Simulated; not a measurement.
# Lattice dynamics of W (Im-3m, 1 atom in the cell), part 2 of 2

Aim: the vibrations of W (Im-3m, 1 atom in the cell), their spectra, and whether the structure is stable.

DFT PBEsol, scalar-relativistic, plane waves, PAW.

So far. Step 3 (Tight relaxation): The forces vanish by symmetry and the pressure is 0.000 GPa, within the tolerances set. The cell now holds 15.69 Å³/atom. The relaxed cell has a = 3.154 Å (conventional setting).

### Step 4. Response at finite wavevector

Stability and thermal properties need the whole zone. Linear response on a 4×4×4 q mesh gives force constants as far as a supercell of that size would.

input.yaml

```yaml
crystal:
  lattice:
    - [-1.5770620983, 1.5770620983, 1.5770620983]
    - [1.5770620983, -1.5770620983, 1.5770620983]
    - [1.5770620983, 1.5770620983, -1.5770620983]
  atoms:
    - { symbol: W, position: [0.0, 0.0, 0.0] }
kpoints:
  mp_grid: { grid: [24, 24, 24] }
hamiltonian:
  xc: pbesol
scf:
  occupations: { method: methfessel_paxton, width: 0.2 }
output:
  eigenvalues: true
phonons:
  method: dfpt
  qmesh: [4, 4, 4]
  temperatures: { t_max: 1000, t_step: 50 }
  qpath:
    path:
      - [[0.0, 0.0, 0.0], [0.5, -0.5, 0.5], [0.0, 0.0, 0.5], [0.0, 0.0, 0.0], [0.25, 0.25, 0.25], [0.5, -0.5, 0.5]]
      - [[0.25, 0.25, 0.25], [0.0, 0.0, 0.5]]
    npoints: 10
```

On the command line:

```bash
> dft run input.yaml --threads 4 --pin off --max-ram 7168MiB --backend cpu --events-out ev --progress --plain --runs-dir out
```

Numbers of over 12 decimals in the logs are rounded to 6 here.

Output:

```text
[...]
Crystal: 1 atoms, lattice volume = 15.689 Å³
Basis set: ecut = 420 eV, 321 PW (Γ), exchange–correlation on 40×40×40 points (8 copies of the dense FFT grid, shifted against one another)
Bands: 11, of which v1, the nominal top of the filled ones, is band 7 counted from 1 (6 counted from 0)
Symmetry: 48 space group operations
k-points: 413 of 13824
[...]
SCF iter   1: F=—  HF=-10256.567439 eV  |F-HF|=—  |Δ(HF+E_count)|=         —  Δρ=1.99e-3  dr2=1.30e-4  ethr=1.77e-3  ⟨swp⟩=5.0  Hψ=24066  notcnv=0
[...]
SCF iter   8: F=-10256.567187 eV  HF=-10256.567187 eV  |F-HF|=5.46e-12  |Δ(HF+E_count)|=  1.46e-11  S|Δr|=    0.00e0  Δρ=2.66e-8  dr2=7.91e-14  ethr=1.00e-12  ⟨swp⟩=5.8  Hψ=17093  notcnv=0
SCF 1 converged in 8 iterations: F = -10256.567187 eV  dr2 = 7.91e-14
[...]
NSCF: frozen V_eff on 413 k-points
[...]
DFPT response loops at q = (0, 0, 0) (fractional): preconditioner auto → Kerker (q_TF=auto, 2.677 Å⁻¹) (partly filled bands, converged f_vac=0.000); β = 1.00, the filter's whole step (`scf.mixing.beta` (0.50) is not read by the response loops under this deck's `scf.mixing.preconditioner`; to damp them name `kerker` or `kerker_dos`, under which they read `scf.mixing.beta`, and type it under 1.00, their step now; both keys bind the ground state too); Broyden in place of MSR1
[...]
phonons.qmesh, q = [0.0000, 0.2500, 0.2500]: its response loops start from zero, take more passes and end by a threshold: the memory limit or budget leaves too little room for the subspace of the ground state's own states beside the solves, or none could be made (phonons.method)
[...]
SCF converged after 8 iterations
[...]
Free energy (F): -10256.567187 eV
[...]
Internal energy: -10256.568329 eV  (E = F + TS)
E sigma→0 (E₀):  -10256.567473 eV
Entropy (-TS):   0.001142 eV (1.142 meV/atom)
Fermi energy:    22.770272 eV
[...]
--- Band table (eV; the first three rows and the last of 413) ---
  k-point 0: bands = [... 3 lower, -14.9324, 13.0143, 21.4501, 21.4501, 21.4501, 24.9605, 24.9605, 37.2593]
  k-point 1: bands = [... 3 lower, -14.9326, 13.1003, 21.3975, 21.4396, 21.5330, 24.8728, 24.9611, 37.3337]
  k-point 2: bands = [... 3 lower, -14.9329, 13.3528, 21.2469, 21.3986, 21.7804, 24.6548, 24.9654, 37.5384]
  k-point 412: bands = [... 3 lower, -15.8698, 16.7751, 16.7751, 27.9546, 27.9546, 27.9546, 31.0451, 31.0451]
--- Phonons (Γ-DFPT): 1 representative perturbation + reference (Σ response iterations 3) ---
  ASR residual: 1.988e-5 → 0.000e0 eV/Å²; symmetrization residual: 2.580e-13 eV/Å²
  ASR residual per site (eV/Å²): 1.99e-5
  Γ frequencies (cm⁻¹): 0.00 0.00 0.00
--- Phonons (arbitrary-q DFPT): 8 irreducible q on the 4×4×4 mesh ---
  q = [0.0000, 0.0000, 0.0000] (star 1, of the zone-centre solve; hermiticity 2.80e-9, symmetrization 1.16e-8): 0.00 0.00 0.00
  q = [0.0000, 0.0000, 0.2500] (star 12, 2 solved perturbations in 10956 linear systems a pass and spin channel, the states on 7200 of 13824 k-point pairs; hermiticity 1.83e-14, symmetrization 9.03e-14): 100.85 102.38 165.13
[...]
q = [0.2500, 0.2500, 0.2500] (star 2, 1 solved perturbation on 1891 of 13824 k-point pairs; hermiticity 3.74e-14, symmetrization 8.92e-14): 182.95 182.95 182.95
[...]
sum rule: each row above includes the acoustic sum rule's correction from the zone centre's row sums; it moved no ω² by more than (0.17 cm⁻¹)²
  mesh force constants: q→R imaginary residual 0.00e0; ASR residual 1.988e-5 → 0.000e0 eV/Å²; symmetrization residual 1.066e-14 eV/Å²
  interpolated dispersion: 62 rows × 3 modes
  density of states and harmonic sums: on the 28×28×28 q-mesh, interpolated from the force constants of a 4×4×4 supercell (no non-analytic term)
  largest difference from the sums on the solved wave vectors: F 1.12e-2 eV, S 1.52e-5 and C_V 4.03e-6 eV/K
  zero-point energy: 0.030062 eV/cell   skipped modes (ω ≤ 0): 3   left out of the sums: 4.56e-5 of the cell's modes: C_V's classical limit lies that fraction below 3 k_B per atom; for a crystal, a wire or a layer, F and S can be off by more, and a phonons.interpolated_qmesh denser along its periods is the remedy for the sampling
```

Elapsed: 2.9 min, on 4 threads of AMD EPYC 9R14 (Zen 4), shared host; peak memory 4 GiB; 10 min of CPU time.

Reading the cycles: dr2 is the Hartree energy of the density residual (eV), the measure of convergence; HF is the Harris–Foulkes estimate of the energy, which meets the free energy F at convergence.

Numbers from this step:

```yaml
sum_rule_residual_before_enforcement: 1.99e-5 eV/Å²
lowest_frequency_on_the_path: 0 cm⁻¹
highest_frequency_on_the_path_or_at_a_solved_wavevector: 223.1 cm⁻¹
mean_frequency: 161.7 cm⁻¹
debye_temperature_second_moment: 308 K
logarithmic_mean_frequency: 156.8 cm⁻¹
lowest_mode_on_the_q_mesh_acoustic_modes_at_gamma_apart: 100.8 cm⁻¹
zero_point_energy_per_atom: 30.06 meV
heat_capacity_at_300_k: 23.68 J/(mol atoms K)
vibrational_entropy_at_300_k: 32.70 J/(mol atoms K)
```

Frequencies (cm⁻¹) solved at each irreducible wavevector; negative means imaginary. Frequencies by wavevector, by row:

```
q in reciprocal lattice units  star  mode 1  mode 2  mode 3
                        0 0 0     1       0       0       0
                     0 0 0.25    12   100.8   102.4   165.1
                     0 0 -0.5     6   137.7   148.5   223.1
                  0 0.25 0.25    24     150   169.1   200.1
               0.25 0.25 0.25     2   182.9   182.9   182.9
              0.25 0.25 -0.25     6   134.3   134.3   200.3
               0.25 -0.5 -0.5    12     155   179.6   207.6
               -0.5 -0.5 -0.5     1   187.4   187.4   187.4
```

Interpolated from a 4×4×4 q mesh. Phonon branches along the path, in cm⁻¹:

```
    point  branch 1  branch 2  branch 3
        Γ         0         0         0
  halfway       134       134       200
        H       187       187       187
  halfway       155       180       208
        N       138       148       223
  halfway       101       102       165
        Γ         0         0         0
  halfway       132       132       173
        P       183       183       183
  halfway       163       192       192
        H       187       187       187
jump to P       183       183       183
  halfway       164       167       205
        N       138       148       223
```

The phonon branches as a text plot (rows in cm⁻¹):

```
    218 |        *         *****                               **
    209 |       * *      **                                   *
    200 |     **       **       *                            *
    191 |          *****                     *** ************
    181 |          * ** **                  *  **       ** **
    172 |    *    *    *  *                *  *  **   **    **
    163 |        *      *        *           *     ***        *
    153 |                * **             * *                  **
    144 |   *   *         ** ***                               **
    135 |     **            ***** *        *
    125 |                       *        *
    116 |    *
    107 |                        * *      *
     98 |  *                     *
     88 |   *                     *     *
     79 |                         *      *
     70 |                          **
     60 |  *                       *
     51 | *                             *
     42 |                           ** *
     33 | *
     23 |                            * *
     14 |
      5 |*                            *
         Γ           H       N        Γ         P        H|P    N
```

Tetrahedra on a 28×28×28 mesh, mean over bins of 2 cm-1. Interpolated from a 4×4×4 q mesh. Phonon density of states against wavenumber; read off at these points:

```
wavenumber (cm⁻¹)  phonon density of states (1/cm⁻¹/cell)
              5.0                                  1.0e-5
             10.0                                  2.5e-5
             15.0                                  7.0e-5
             20.0                                  1.7e-4
             25.0                                  2.6e-4
             30.0                                  4.1e-4
             35.0                                  5.5e-4
             40.0                                  7.3e-4
             45.0                                  9.3e-4
             50.0                                 0.00116
             55.0                                 0.00142
             60.0                                 0.00171
             65.0                                 0.00203
             70.0                                 0.00241
             75.0                                 0.00281
             80.0                                 0.00328
             85.0                                 0.00382
             90.0                                 0.00442
             95.0                                 0.00513
            100.0                                 0.00593
            105.0                                 0.00688
            110.0                                 0.00806
            115.0                                 0.00947
            120.0                                  0.0112
            125.0                                  0.0136
            130.0                                  0.0169
            135.0                                  0.0221
            140.0                                  0.0312
            145.0                                  0.0338
            150.0                                  0.0385
            155.0                                  0.0396
            159.0                                  0.0404
            160.0                                  0.0396
            165.0                                  0.0325
            170.0                                  0.0292
            175.0                                  0.0268
            180.0                                  0.0242
            185.0                                  0.0191
            190.0                                  0.0137
            195.0                                  0.0225
            200.0                                  0.0284
            205.0                                  0.0329
            210.0                                  0.0369
            211.0                                  0.0378
            215.0                                  0.0169
            220.0                                  0.0076
```

Second derivatives of the energy by pair, one row for each kind of neighbour of each atom listed. Each entry sums the pair over the periodic images of the supercell that the q mesh stands for, and in a polar crystal it holds the long-range dipole part too. Force constants by pair, by row:

```
atom  neighbour  distance (Å)  third of the trace (eV/Å²)  along the pair's line (eV/Å²)
  W1     itself             0                       18.53                              –
  W1          W         2.732                      -1.459                         -3.549
  W1          W         3.154                     -0.9308                         -3.086
  W1          W         4.461                     -0.0983                        -0.2356
  W1          W         5.231                     -0.0082                         0.0762
  W1          W         5.463                     -0.0283                        -0.4274
  W1          W         6.308                     -0.0353                        -0.3907
  W1          W         7.053                       0.053                         0.0619
```

Harmonic thermodynamic functions per atom, from the density of states. Interpolated from a 4×4×4 q mesh. Thermodynamic functions, by row:

```
T (K)  F_vib (meV/atom)  S (J/mol-atom/K)  C_V (J/mol-atom/K)
    0             30.06                 0                   0
   50             29.81             2.057               5.955
  100             26.83             9.742               16.15
  200              9.22             23.36               22.22
  300            -20.11              32.7               23.68
  400            -57.74              39.6               24.22
  500            -101.7             45.04               24.48
  600            -150.8             49.51               24.62
  700            -204.1             53.31                24.7
  800            -261.1             56.62               24.76
  900            -321.3             59.54                24.8
 1000            -384.4             62.15               24.82
```

Harmonic mean-square displacement, third of the trace. Interpolated from a 4×4×4 q mesh. Mean square displacements, by row:

```
T (K)  W1 U_eq (Å²)
    0       6.10e-4
  100       8.60e-4
  300       0.00204
  600       0.00398
```

Symmetry leaves 8 wavevectors to solve. The lowest mode among them, the acoustic zeros apart, lies at q = (0, 0, 0.25) and is real, 101 cm⁻¹.

### Step 5. Outcome

- space group after relaxation (within 0.01 Å): Im-3m
- volume per atom: 15.7 Å³
- electronic character: no gap on this mesh
- lowest mode on the q mesh (acoustic modes at Γ apart): 101 cm⁻¹
- highest frequency on the path or at a solved wavevector: 223 cm⁻¹
- zero-point energy per atom: 30.1 meV
- heat capacity at 300 K: 23.7 J/(mol atoms K)
- vibrational entropy at 300 K: 32.7 J/(mol atoms K)
- Debye temperature (second moment): 308 K
- imaginary modes on the 4×4×4 q mesh: none

The structure is a minimum as far as tested: no mode is imaginary at the 8 irreducible wavevectors of the 4×4×4 mesh, and the softest away from the acoustic zeros lies at 101 cm⁻¹. With no gap, or one that is small against the smearing, the frequencies hang on the k mesh and the smearing, most of all near Kohn anomalies. Spin-orbit coupling is left out, which can matter for the heavy elements here. A phonon run warned that its eigensolver left some bands unconverged in a pass. These are harmonic frequencies at zero temperature: anharmonic shifts, linewidths and thermal expansion are left out.

[Logs are printed without paths, hosts, clocks, repeated set-up lines and the standing remarks that a program may print on its own settings, such as how far it seeks lower states.]

[Hosts, paths, dates, database ids (printed as entryN), source tags and the programs' standing remarks are cut or masked in the printed files.]
